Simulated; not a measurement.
**EuMn2Sb2: parallel and opposed starts**

Does EuMn2Sb2 prefer parallel or opposed moments?

Calculated with an electronic-structure code; PBE with U = 6 eV on Eu f; plane-wave spin-polarised DFT, collinear, default PAW files, self-consistent single point.

## (1) Starting point

Symmetry: P-3m1, No. 164, trigonal system. The conventional cell has a = 4.570 Å, b = 4.570 Å, c = 7.660 Å, α = 90.00°, β = 90.00°, γ = 120.00°. Eu has 6 Sb at 3.31 Å nearest. Nearest to Mn lie 4 Sb at 2.76 to 2.79 Å. Nearest to Sb lie 4 Mn at 2.76 to 2.79 Å and 3 Eu at 3.31 Å. Farther neighbours are not listed.

## (2) Order 1, typed as ferro +++

The density is converged from the given moments; the state reached depends on that start.

All moments start parallel, the simplest order.

Contents of input.yaml:

```yaml
crystal:
  lattice:
    - [4.57, 0.0, 0.0]
    - [-2.285, 3.9577360953, 0.0]
    - [0.0, 0.0, 7.66]
  atoms:
    - { symbol: Eu, position: [0.0, 0.0, 0.0], spin: 7.0 }
    - { symbol: Mn, position: [0.3333333333, 0.6666666667, 0.62], spin: 3.5 }
    - { symbol: Mn, position: [0.6666666667, 0.3333333333, 0.38], spin: 3.5 }
    - { symbol: Sb, position: [0.3333333333, 0.6666666667, 0.26] }
    - { symbol: Sb, position: [0.6666666667, 0.3333333333, 0.74] }
magnetization:
  spin_polarized: true
kpoints:
  mp_grid: { grid: [8, 8, 6] }
hamiltonian:
  xc: pbe
  hubbard:
    sites: [{ species: Eu, l: f, u_eff: 6.0 }]
    projectors: ortho-atomic
scf:
  occupations: { method: fermi_dirac, width: 0.1 }
  lower_state_search: "off"
checkpoint:
  write: ground.run
  compress: false
  write_wavefunctions: false
  write_every: 100000
output:
  write_density: true
  write_potential: true
  elf: true
  volumetric_format: npy
```

Run with:

```sh
dft run input.yaml --threads 4 --pin off --max-ram 8192MiB --backend cpu --events-out ev --progress --plain --runs-dir out
```

Numbers of over 12 decimals in the logs are rounded to 6 here.

The log of the run:

```text
Engine: dft, aarch64-unknown-linux-gnu
Pseudopotentials: kind: paw
Pseudopotential: Eu, paw, valence charge 17, recommended cutoff 420 eV (normal), Eu.paw
Pseudopotential: Mn, paw, valence charge 15, recommended cutoff 420 eV (normal), Mn.paw
Pseudopotential: Sb, paw, valence charge 15, recommended cutoff 420 eV (normal), Sb.paw
Functional definition: PBE
  parameter kappa = 0.804
  parameter beta = 0.066725
  exchange = pbe_x(kappa = kappa, mu = beta*pi^2/3)
  correlation = pbe_c(beta = beta)
Crystal: 5 atoms, lattice volume = 138.545 Å³
Basis set: ecut = 420 eV, 2719 PW (Γ)
Bands: 55, of which v1, the nominal top of the filled ones, is band 39 counted from 1 (38 counted from 0)
Symmetry: 12 space group operations
Space group: P-3m1 (ITA 164), of the structure as read, at distance tolerance 5.2e-5 Å
Magnetic group: BNS 164.85 (UNI 1315), of the structure as read, at distance tolerance 5.2e-5 Å
k-points: 50 of 384
Non-local potential: Eu, projectors of the file, l = 0: 3, l = 1: 2, l = 2: 2, l = 3: 3
Non-local potential: Mn, projectors of the file, l = 0: 3, l = 1: 2, l = 2: 3, l = 3: 1
Non-local potential: Sb, projectors of the file, l = 0: 2, l = 1: 2, l = 2: 2, l = 3: 2
PAW form: soft (Blöchl's): semilocal exchange-correlation on the pseudo side does not see the compensation charge
PAW one-centre angular grid: Eu, 590 points (default); XC on 64 Gauss nodes
PAW one-centre angular grid: Mn, 590 points (default); XC on 64 Gauss nodes
PAW one-centre angular grid: Sb, 590 points (default); XC on 64 Gauss nodes
Initial density: superposition of atomic densities (chi_scale 0.1, normalization cell)
Starting moments: Σ|m| = 14 μB on 3 of 5 sites
Initial wavefunctions: pseudopotential atomic-orbital guess
Functional: x = pbe(κ = 0.804, μ = 0.219515), c = pbe(β = 0.066725)
SCF iter   1: F=—  HF=-29531.772893 eV  |F-HF|=—  |Δ(HF+E_count)|=         —  Δρ=1.79e-1 (↑1.79e-1 ↓1.33e-1)  dr2=6.25e0  dr2_m=3.01e1  M=14.705 μB ∫|m|=15.001 μB  β_m=1.00  ethr=3.10e-3  ⟨swp⟩=6.4  Hψ=19542  notcnv=0  defer=1
preconditioner: auto → Kerker (q_TF=auto, 2.474 Å⁻¹)  [metal: Δε(μ)=0.008 eV  Ē_g=7.880 eV  σ=0.100 eV  W_gap=0.02  n_scr=36 (ndim 8)  ℏωp=18.9 eV  f_vac=0.007  D(μ)=7.29/eV (n_scr^D=66)]
spin=Collinear: Kerker preconditioning applied to the charge; magnetization (m = ρ↑ − ρ↓) channel mixes plain (no charge-response kernel on spin).
SCF iter   2: F=—  HF=-29523.779339 eV  |F-HF|=—  |Δ(HF+E_count)|=    7.99e0  Δρ=3.55e-2 (↑3.55e-2 ↓2.31e-2)  dr2=9.91e-1  dr2_m=9.15e-1  M=15.391 μB ∫|m|=15.695 μB  β_m=1.00  ethr=3.10e-3  ⟨swp⟩=3.1  Hψ=12915  notcnv=0  defer=471
SCF iter   3: F=—  HF=-29528.662526 eV  |F-HF|=—  |Δ(HF+E_count)|=    4.88e0  Δρ=1.55e-2 (↑1.55e-2 ↓9.03e-3)  dr2=6.76e-1  dr2_m=6.84e-2  M=15.634 μB ∫|m|=15.916 μB  β_m=1.00  ethr=1.29e-3  ⟨swp⟩=2.7  Hψ=8792  notcnv=0  defer=452
SCF iter   4: F=—  HF=-29530.398591 eV  |F-HF|=—  |Δ(HF+E_count)|=    1.74e0  Δρ=2.19e-2 (↑2.19e-2 ↓8.13e-3)  dr2=8.56e-1  dr2_m=1.26e-1  M=15.365 μB ∫|m|=15.675 μB  β_m=0.30  ethr=8.78e-4  ⟨swp⟩=4.5  Hψ=10998  notcnv=0  defer=444
SCF iter   5: F=—  HF=-29532.423557 eV  |F-HF|=—  |Δ(HF+E_count)|=    2.02e0  Δρ=4.99e-3 (↑4.99e-3 ↓4.73e-3)  dr2=1.05e-1  dr2_m=1.83e-2  M=15.731 μB ∫|m|=16.000 μB  β_m=1.00  ethr=8.78e-4  ⟨swp⟩=3.2  Hψ=9456  notcnv=0  defer=439
SCF iter   6: F=—  HF=-29533.120783 eV  |F-HF|=—  |Δ(HF+E_count)|=   6.97e-1  Δρ=4.04e-3 (↑2.73e-3 ↓4.04e-3)  dr2=6.39e-2  dr2_m=3.20e-3  M=15.845 μB ∫|m|=16.103 μB  β_m=1.00  ethr=1.37e-4  ⟨swp⟩=2.5  Hψ=10418  notcnv=0  defer=417
SCF iter   7: F=—  HF=-29533.580097 eV  |F-HF|=—  |Δ(HF+E_count)|=   4.59e-1  Δρ=2.28e-3 (↑1.55e-3 ↓2.28e-3)  dr2=2.60e-2  dr2_m=5.19e-4  M=15.868 μB ∫|m|=16.126 μB  β_m=1.00  ethr=8.30e-5  ⟨swp⟩=2.0  Hψ=9029  notcnv=0  defer=414
SCF iter   8: F=—  HF=-29533.778003 eV  |F-HF|=—  |Δ(HF+E_count)|=   1.98e-1  Δρ=1.20e-3 (↑1.20e-3 ↓9.55e-4)  dr2=3.69e-3  dr2_m=3.32e-4  M=15.826 μB ∫|m|=16.090 μB  β_m=0.30  ethr=3.38e-5  ⟨swp⟩=2.2  Hψ=9244  notcnv=0  defer=412
Mixer restart at iter 8: flushing history
spin-set hold released at iteration 8 (site moments contracting): the magnetisation degrees of freedom join the quasi-Newton model from the next iteration; the mixer history was flushed
SCF iter   9: F=—  HF=-29533.853011 eV  |F-HF|=—  |Δ(HF+E_count)|=   7.50e-2  Δρ=8.47e-4 (↑7.06e-4 ↓8.47e-4)  dr2=1.51e-3  dr2_m=4.28e-4  M=15.849 μB ∫|m|=16.109 μB  β_m=0.60  ethr=4.79e-6  ⟨swp⟩=2.4  Hψ=9270  notcnv=0  defer=407
SCF iter  10: F=—  HF=-29533.930100 eV  |F-HF|=—  |Δ(HF+E_count)|=   7.71e-2  Δρ=1.26e-3 (↑1.26e-3 ↓5.00e-4)  dr2=2.13e-3  dr2_m=5.94e-4  M=15.888 μB ∫|m|=16.142 μB  β_m=0.61  ethr=1.96e-6  ⟨swp⟩=3.0  Hψ=9681  notcnv=0  defer=407
SCF iter  11: F=—  HF=-29533.930547 eV  |F-HF|=—  |Δ(HF+E_count)|=   4.46e-4  Δρ=8.76e-4 (↑3.22e-4 ↓8.76e-4)  dr2=2.11e-3  dr2_m=3.59e-4  M=15.913 μB ∫|m|=16.164 μB  β_m=0.71  ethr=1.96e-6  ⟨swp⟩=2.0  Hψ=9363  notcnv=0  defer=405
SCF iter  12: F=—  HF=-29533.930600 eV  |F-HF|=—  |Δ(HF+E_count)|=   5.37e-5  Δρ=5.15e-4 (↑5.15e-4 ↓1.06e-4)  dr2=3.67e-4  dr2_m=9.17e-5  M=15.905 μB ∫|m|=16.156 μB  β_m=0.57  ethr=1.96e-6  ⟨swp⟩=1.7  Hψ=6146  notcnv=0  defer=405
SCF iter  13: F=—  HF=-29533.930465 eV  |F-HF|=—  |Δ(HF+E_count)|=   1.35e-4  Δρ=7.29e-5 (↑7.10e-5 ↓7.29e-5)  dr2=1.54e-4  dr2_m=5.57e-7  M=15.911 μB ∫|m|=16.161 μB  β_m=0.69  ethr=4.76e-7  ⟨swp⟩=2.0  Hψ=8075  notcnv=0  defer=405
SCF iter  14: F=—  HF=-29533.930472 eV  |F-HF|=—  |Δ(HF+E_count)|=   6.05e-6  Δρ=6.40e-5 (↑6.40e-5 ↓4.32e-5)  dr2=5.94e-5  dr2_m=1.12e-6  M=15.910 μB ∫|m|=16.160 μB  β_m=0.85  ethr=2.00e-7  ⟨swp⟩=1.3  Hψ=5495  notcnv=0  defer=405
SCF iter  15: F=—  HF=-29533.930474 eV  |F-HF|=—  |Δ(HF+E_count)|=   2.56e-6  Δρ=1.60e-5 (↑1.30e-5 ↓1.60e-5)  dr2=3.02e-6  dr2_m=3.63e-8  M=15.907 μB ∫|m|=16.158 μB  β_m=0.92  ethr=7.72e-8  ⟨swp⟩=2.0  Hψ=7273  notcnv=0  defer=405
SCF iter  16: F=—  HF=-29533.930475 eV  |F-HF|=—  |Δ(HF+E_count)|=   1.23e-6  Δρ=5.39e-6 (↑4.37e-6 ↓5.39e-6)  dr2=2.63e-7  dr2_m=5.43e-9  M=15.907 μB ∫|m|=16.158 μB  β_m=0.96  ethr=3.93e-9  ⟨swp⟩=2.0  Hψ=7178  notcnv=0  defer=405
SCF iter  17: F=—  HF=-29533.930475 eV  |F-HF|=—  |Δ(HF+E_count)|=   1.38e-7  Δρ=5.02e-6 (↑4.38e-6 ↓5.02e-6)  dr2=1.65e-7  dr2_m=1.48e-9  M=15.907 μB ∫|m|=16.158 μB  β_m=0.98  ethr=1.30e-10  ⟨swp⟩=13.2  Hψ=22993  notcnv=0
SCF iter  18: F=-29533.930475 eV  HF=-29533.930475 eV  |F-HF|=1.12e-8  |Δ(HF+E_count)|=   3.50e-9  Δρ=1.66e-6 (↑1.09e-6 ↓1.66e-6)  dr2=1.21e-8  dr2_m=5.03e-10  M=15.907 μB ∫|m|=16.158 μB  ethr=1.30e-10  ⟨swp⟩=1.5  Hψ=13154  notcnv=0
SCF 1 converged in 18 iterations: F = -29533.930475 eV  dr2 = 1.21e-8
  greatest PAW one-centre occupation: 1.003 electrons in one spin orbital (limit 2), on the Mn atom at site 2 (counted from 0), in its partial waves of l = 1
SCF converged after 18 iterations
Magnetization: 15.9073 μB (46.4537 up, 30.5463 down)
Absolute magnetization: 16.1689 μB (∫|ρ↑−ρ↓|, with the PAW one-centre terms)
Spin contamination: 0.1884 ħ² per cell (⟨S²⟩ above its minimum at these occupations)
Per-site moments (μB) at R_I (Å): [(7.003551, 1.363629), (4.022813, 1.137510), (4.022813, 1.137510), (-0.041048, 1.137510), (-0.041048, 1.137510)]
Free energy (F): -29533.930475 eV
Harris-Foulkes:  -29533.930475 eV  (|F-HF|=1.12e-8)
Internal energy: -29533.779583 eV  (E = F + TS)
E sigma→0 (E₀):  -29533.855029 eV
Entropy (-TS):   -0.150892 eV (-30.178 meV/atom)
Fermi energy:    9.827131 eV
--- Per-component energies (eV) ---
  E_band       = -1001.448612
  E_kinetic    = 1363.574296
  E_local      = -10372.462146  (includes V_loc(G=0)·N_el)
  E_nonlocal   = 1710.252765
  E_hartree    = 4417.055543
  E_xc         = -674.838272
  E_vxc        = -677.695728  (∫ρ·V_xc dr)
  E_hubbard    = 0.148564  (on-site DFT+U / exact-exchange correction)
  E_vhub       = -20.590497  (the Hubbard potential's part of the band-sum identity)
  E_paw        = -18158.422838  (= ΣΔE_a)
  E_vpaw       = -1838.644709  (= ΣTr[D̂ρ^β])
  E_aug_tail   = -0.000022  (compensation charges beyond the density's cutoff)
  E_ewald      = -7819.087472
  E_smearing   = -0.150892  (= −TS)
  E_closure    = 0.000000  (closes the sum)
  Σ components = -29533.930475   (vs F -29533.930475, Δ=0.00e0)
--- Band table (eV; the first three rows and the last of 100) ---
  k-point 0 ↑: bands = [... 35 lower, 7.7621, 7.8580, 7.8580, 7.8797, 7.9029, 7.9029, 7.9200, 9.3776, ... 12 higher]
  k-point 1 ↑: bands = [... 35 lower, 7.7827, 7.8581, 7.8581, 7.8912, 7.8983, 7.8983, 7.9200, 9.4383, ... 12 higher]
  k-point 2 ↑: bands = [... 35 lower, 7.8236, 7.8565, 7.8565, 7.8910, 7.8910, 7.9201, 7.9582, 9.3181, ... 12 higher]
  k-point 49 ↓: bands = [... 35 lower, 10.9029, 10.9943, 11.2908, 11.4811, 11.8946, 13.0504, 13.5270, 14.0762, ... 12 higher]
Occupation matrices written to <dir>
```

Elapsed: 24 s, on 4 threads of Arm Neoverse V2, shared host; peak memory 0.96 GiB; 89 s of CPU time.

The column dr2 measures how far the density is from self-consistency, as an energy; F and HF (Harris–Foulkes) agree once it is small.

Site moment by atom:

| atom | site moment (μB) |
| --- | --- |
| Eu1 | 7.00 |
| Mn2 | 4.02 |
| Mn3 | 4.02 |
| Sb4 | -0.04 |
| Sb5 | -0.04 |

The run ends ferromagnetic, with moments up to 7.00 μB.

Spin density in the ac plane at fractional y = 0.333, with atoms of Mn and Sb within 0.2 Å of it.

Values in e/Å³, 23 rows by 14 columns, each cell a mean:
```
0.0 0.0 0.0 0.0 0.0 0.0 0.0 0.0 0.0 0.0 0.0 0.0 0.0 0.0
0.0 0.0 0.0 0.0 0.0 0.0 0.0 0.0 0.0 0.0 0.0 0.0 0.0 0.0
0.0 0.0 0.0 0.0 0.0 0.0 0.0 0.0 0.0 0.0 0.0 0.0 0.0 0.0
0.0 0.0 0.0 0.0 0.0 0.0 0.0 0.0 0.0 0.0 0.0 0.0 0.0 0.0
0.0 0.0 0.0 0.0 0.0 0.0 0.0 0.0 0.0 0.0 0.0 0.0 0.0 0.0
0.0 0.0 0.0 0.0 0.0 0.0 0.0 0.0 0.0 0.0 0.0 0.0 0.0 0.0
0.0 0.0 0.0 0.0 0.0 0.0 0.0 0.0 0.0 0.0 0.0 0.0 0.0 0.0
0.0 0.0 0.0 0.0 0.0 0.0 0.0 0.0 0.0 0.0 0.0 0.0 0.0 0.0
0.0 0.0 0.0 0.0 0.0 0.0 0.0 0.0 0.0 0.0 0.0 0.0 0.0 0.0
0.0 0.0 0.0 0.0 0.0 0.0 0.0 0.0 0.0 0.0 0.0 0.0 0.0 0.0
0.0 0.0 0.0 0.0 0.0 0.0 0.0 0.0 0.0 0.1 0.1 0.0 0.0 0.0
0.0 0.0 0.0 0.0 0.0 0.0 0.0 0.1 0.2 0.4 0.3 0.1 0.1 0.0
0.0 0.0 0.0 0.0 0.0 0.0 0.1 0.3 1.0 1.9 1.4 0.4 0.1 0.0
0.0 0.0 0.0 0.0 0.0 0.0 0.2 0.7 3.0 5.9 4.2 1.0 0.2 0.1
0.0 0.0 0.0 0.0 0.0 0.0 0.1 0.6 2.8 5.4 3.8 0.9 0.2 0.1
0.0 0.0 0.0 0.0 0.0 0.0 0.1 0.3 1.0 1.8 1.4 0.4 0.1 0.0
0.0 0.0 0.0 0.0 0.0 0.0 0.0 0.1 0.2 0.3 0.3 0.1 0.1 0.0
0.0 0.0 0.0 0.0 0.0 0.0 0.0 0.0 0.1 0.1 0.1 0.1 0.0 0.0
0.0 0.0 0.0 0.0 0.0 0.0 0.0 0.0 0.0 0.0 0.0 0.0 0.0 0.0
0.0 0.0 0.0 0.0 0.0 0.0 0.0 0.0 0.0 0.0 0.0 0.0 0.0 0.0
0.0 0.0 0.0 0.0 0.0 0.0 0.0 0.0 0.0 0.0 0.0 0.0 0.0 0.0
0.0 0.0 0.0 0.0 0.0 0.0 0.0 0.0 0.0 0.0 0.0 0.0 0.0 0.0
0.0 0.0 0.0 0.0 0.0 0.0 0.0 0.0 0.0 0.0 0.0 0.0 0.0 0.0
```
Columns run along a (4.6 Å), rows up along c (7.7 Å). Atoms in or near the plane, at fractional coordinates: Mn at (0.67, 0.38), Sb at (0.67, 0.74).

Valence density in the ac plane at fractional y = 0.333, with atoms of Mn and Sb within 0.2 Å of it. It is the smooth field of the valence electrons, not physical close to the nuclei.

Ten steps, logarithmic in the rise over the least value, from '_' (0 e/Å³) to '@' (21 e/Å³), each cell a mean:
```
____________________________
________________........____
____________....::::::....__
__________....::======--::..
__________..::==**%%##==::..
__________..::++%%@@%%++--..
..________..::==##%%%%++::..
__________..::--==++++--::..
__________....::::--::::....
____________......::......__
______________..........____
______________..------::..__
____________..--**##**==..__
____________::++%%@@@@**::..
__________..::++%%@@@@**::..
..............--**##**==....
................::--::......
..........________..________
__......____________________
____________________________
____________________________
____..______________________
____..______________________
```
Columns run along a (4.6 Å), rows up along c (7.7 Å). Atoms in or near the plane, at fractional coordinates: Mn at (0.67, 0.38), Sb at (0.67, 0.74).

ELF in the ac plane at fractional y = 0.333, with atoms of Mn and Sb within 0.2 Å of it. It is the smooth field of the valence electrons, not physical close to the nuclei.

Ten even steps from '0' (0.00) to '9' (0.86), each cell a mean:
```
01110024666421
00000146777752
20001467655675
42113665333466
53225753100246
63235642000146
53225643000246
42124654212356
32113565444565
21112456656664
21112333333333
22222221232222
33333212576312
44544214899522
55555324898522
66666422576323
66666531232125
66666642111235
66666543212235
33333322111223
11111111111111
01110000111000
01110001222100
```
Columns run along a (4.6 Å), rows up along c (7.7 Å). Atoms in or near the plane, at fractional coordinates: Mn at (0.67, 0.38), Sb at (0.67, 0.74).

## (3) Order 2, typed as ferri ++−

Opposed moments come next; the k mesh has the same density, so that energies compare.

input.yaml, the sections that differ from step 2:

```yaml
crystal:
  lattice:
    - [4.57, 0.0, 0.0]
    - [-2.285, 3.9577360953, 0.0]
    - [0.0, 0.0, 7.66]
  atoms:
    - { symbol: Eu, position: [0.0, 0.0, 0.0], spin: 7.0 }
    - { symbol: Mn, position: [0.3333333333, 0.6666666667, 0.62], spin: 3.5 }
    - { symbol: Mn, position: [0.6666666667, 0.3333333333, 0.38], spin: -3.5 }
    - { symbol: Sb, position: [0.3333333333, 0.6666666667, 0.26] }
    - { symbol: Sb, position: [0.6666666667, 0.3333333333, 0.74] }
# magnetization, kpoints, hamiltonian, scf, checkpoint: as in step 2
# output: removed
```

The log of the run:

```text
[...]
Crystal: 5 atoms, lattice volume = 138.545 Å³
Basis set: ecut = 420 eV, 2719 PW (Γ)
Bands: 55, of which v1, the nominal top of the filled ones, is band 39 counted from 1 (38 counted from 0)
Symmetry: 6 space group operations
[...]
k-points: 50 of 384 (time reversal used)
[...]
Starting moments: Σ|m| = 14 μB on 3 of 5 sites
[...]
SCF iter   1: F=—  HF=-29532.150492 eV  |F-HF|=—  |Δ(HF+E_count)|=         —  Δρ=1.78e-1 (↑1.78e-1 ↓1.34e-1)  dr2=5.71e0  dr2_m=3.03e1  M=7.168 μB ∫|m|=15.041 μB  β_m=1.00  ethr=3.10e-3  ⟨swp⟩=6.4  Hψ=20004  notcnv=0  defer=1
[...]
SCF iter  18: F=-29534.430315 eV  HF=-29534.430315 eV  |F-HF|=2.48e-8  |Δ(HF+E_count)|=   1.63e-8  Δρ=2.15e-6 (↑2.15e-6 ↓2.12e-6)  dr2=3.63e-8  dr2_m=1.28e-10  M=7.018 μB ∫|m|=15.894 μB  ethr=1.30e-10  ⟨swp⟩=12.6  Hψ=21695  notcnv=0
SCF 1 converged in 18 iterations: F = -29534.430315 eV  dr2 = 3.63e-8
[...]
SCF converged after 18 iterations
Magnetization: 7.0179 μB (42.0089 up, 34.9911 down)
Absolute magnetization: 15.9002 μB (∫|ρ↑−ρ↓|, with the PAW one-centre terms)
[...]
Per-site moments (μB) at R_I (Å): [(6.944576, 1.363629), (3.971095, 1.137510), (-3.998403, 1.137510), (-0.00917142, 1.137510), (-0.025558, 1.137510)]
Free energy (F): -29534.430315 eV
[...]
Internal energy: -29534.394099 eV  (E = F + TS)
E sigma→0 (E₀):  -29534.412207 eV
Entropy (-TS):   -0.036216 eV (-7.243 meV/atom)
Fermi energy:    9.848268 eV
[...]
Occupation matrices written to <dir>
```

It took 36 s on 4 threads; peak memory 0.96 GiB.

Site moment by atom:

| atom | site moment (μB) |
| --- | --- |
| Eu1 | 6.94 |
| Mn2 | 3.97 |
| Mn3 | -4.00 |
| Sb4 | -0.01 |
| Sb5 | -0.03 |

The run ends ferrimagnetic, with moments up to 6.94 μB, 100.0 meV an atom below the first run in free energy.

## (4) Start 3: antiferro q=(0,1/2,1/2) +−−+−+

Wavevectors q are in fractions of the reciprocal vectors of the first cell as typed.

The cell is doubled to 10 atoms to hold this order.

input.yaml, the sections that differ from step 3:

```yaml
crystal:
  lattice:
    - [4.57, 0.0, 0.0]
    - [-4.57, 7.9154721906, 0.0]
    - [-2.285, 3.9577360953, 7.66]
  atoms:
    - { symbol: Eu, position: [0.0, 0.0, 0.0], spin: 7.0 }
    - { symbol: Eu, position: [0.0, 0.5, 0.0], spin: -7.0 }
    - { symbol: Mn, position: [0.3333333333, 0.0233333333, 0.62], spin: -3.5 }
    - { symbol: Mn, position: [0.3333333333, 0.5233333333, 0.62], spin: 3.5 }
    - { symbol: Mn, position: [0.6666666667, 0.9766666666, 0.38], spin: -3.5 }
    - { symbol: Mn, position: [0.6666666667, 0.4766666666, 0.38], spin: 3.5 }
    - { symbol: Sb, position: [0.3333333333, 0.2033333333, 0.26] }
    - { symbol: Sb, position: [0.3333333333, 0.7033333333, 0.26] }
    - { symbol: Sb, position: [0.6666666667, 0.7966666666, 0.74] }
    - { symbol: Sb, position: [0.6666666667, 0.2966666666, 0.74] }
kpoints:
  mp_grid: { grid: [10, 5, 10] }
# magnetization, hamiltonian, scf, checkpoint: as in step 3
```

The log of the run:

```text
[...]
Crystal: 10 atoms, lattice volume = 277.091 Å³
Basis set: ecut = 420 eV, 5423 PW (Γ)
Bands: 110, of which v1, the nominal top of the filled ones, is band 77 counted from 1 (76 counted from 0)
Symmetry: 4 space group operations
[...]
k-points: 141 of 500
[...]
Starting moments: Σ|m| = 28 μB on 6 of 10 sites
[...]
Free energy (F): -59068.466993 eV
[...]
Internal energy: -59068.351776 eV  (E = F + TS)
E sigma→0 (E₀):  -59068.409384 eV
Entropy (-TS):   -0.115217 eV (-11.522 meV/atom)
Fermi energy:    9.783008 eV
[...]
Occupation matrices written to <dir>
[key lines of the parts left out:]
SCF converged after 17 iterations
Magnetization: 0.0000 μB (77.0000 up, 77.0000 down)
```

It took 1.8 min on 4 threads; peak memory 5.7 GiB.

Site moment by atom:

| atom | site moment (μB) |
| --- | --- |
| Eu1 | 6.96 |
| Eu2 | -6.96 |
| Mn3 | -3.98 |
| Mn4 | 3.98 |
| Mn5 | -3.98 |
| Mn6 | 3.98 |
| Sb7 | 0.01 |
| Sb8 | -0.01 |
| Sb9 | 0.01 |
| Sb10 | -0.01 |

The run ends antiferromagnetic, with moments up to 6.96 μB, 60.6 meV an atom below the first run in free energy.

(Continued in part 2 of 2.)

[Logs and program files are shortened in this print: banners, set-up blocks, solver, clock and traceback lines can be left out without a mark of their own.]

[Logs are printed without paths, hosts, clocks, repeated set-up lines and the standing remarks that a program may print on its own settings, such as how far it seeks lower states.]

[Hosts, paths, dates, database ids (printed as entryN), source tags and the programs' standing remarks are cut or masked in the printed files.]

[Where a cell is said to come from a database of computed structures, the database is the Materials Project.]
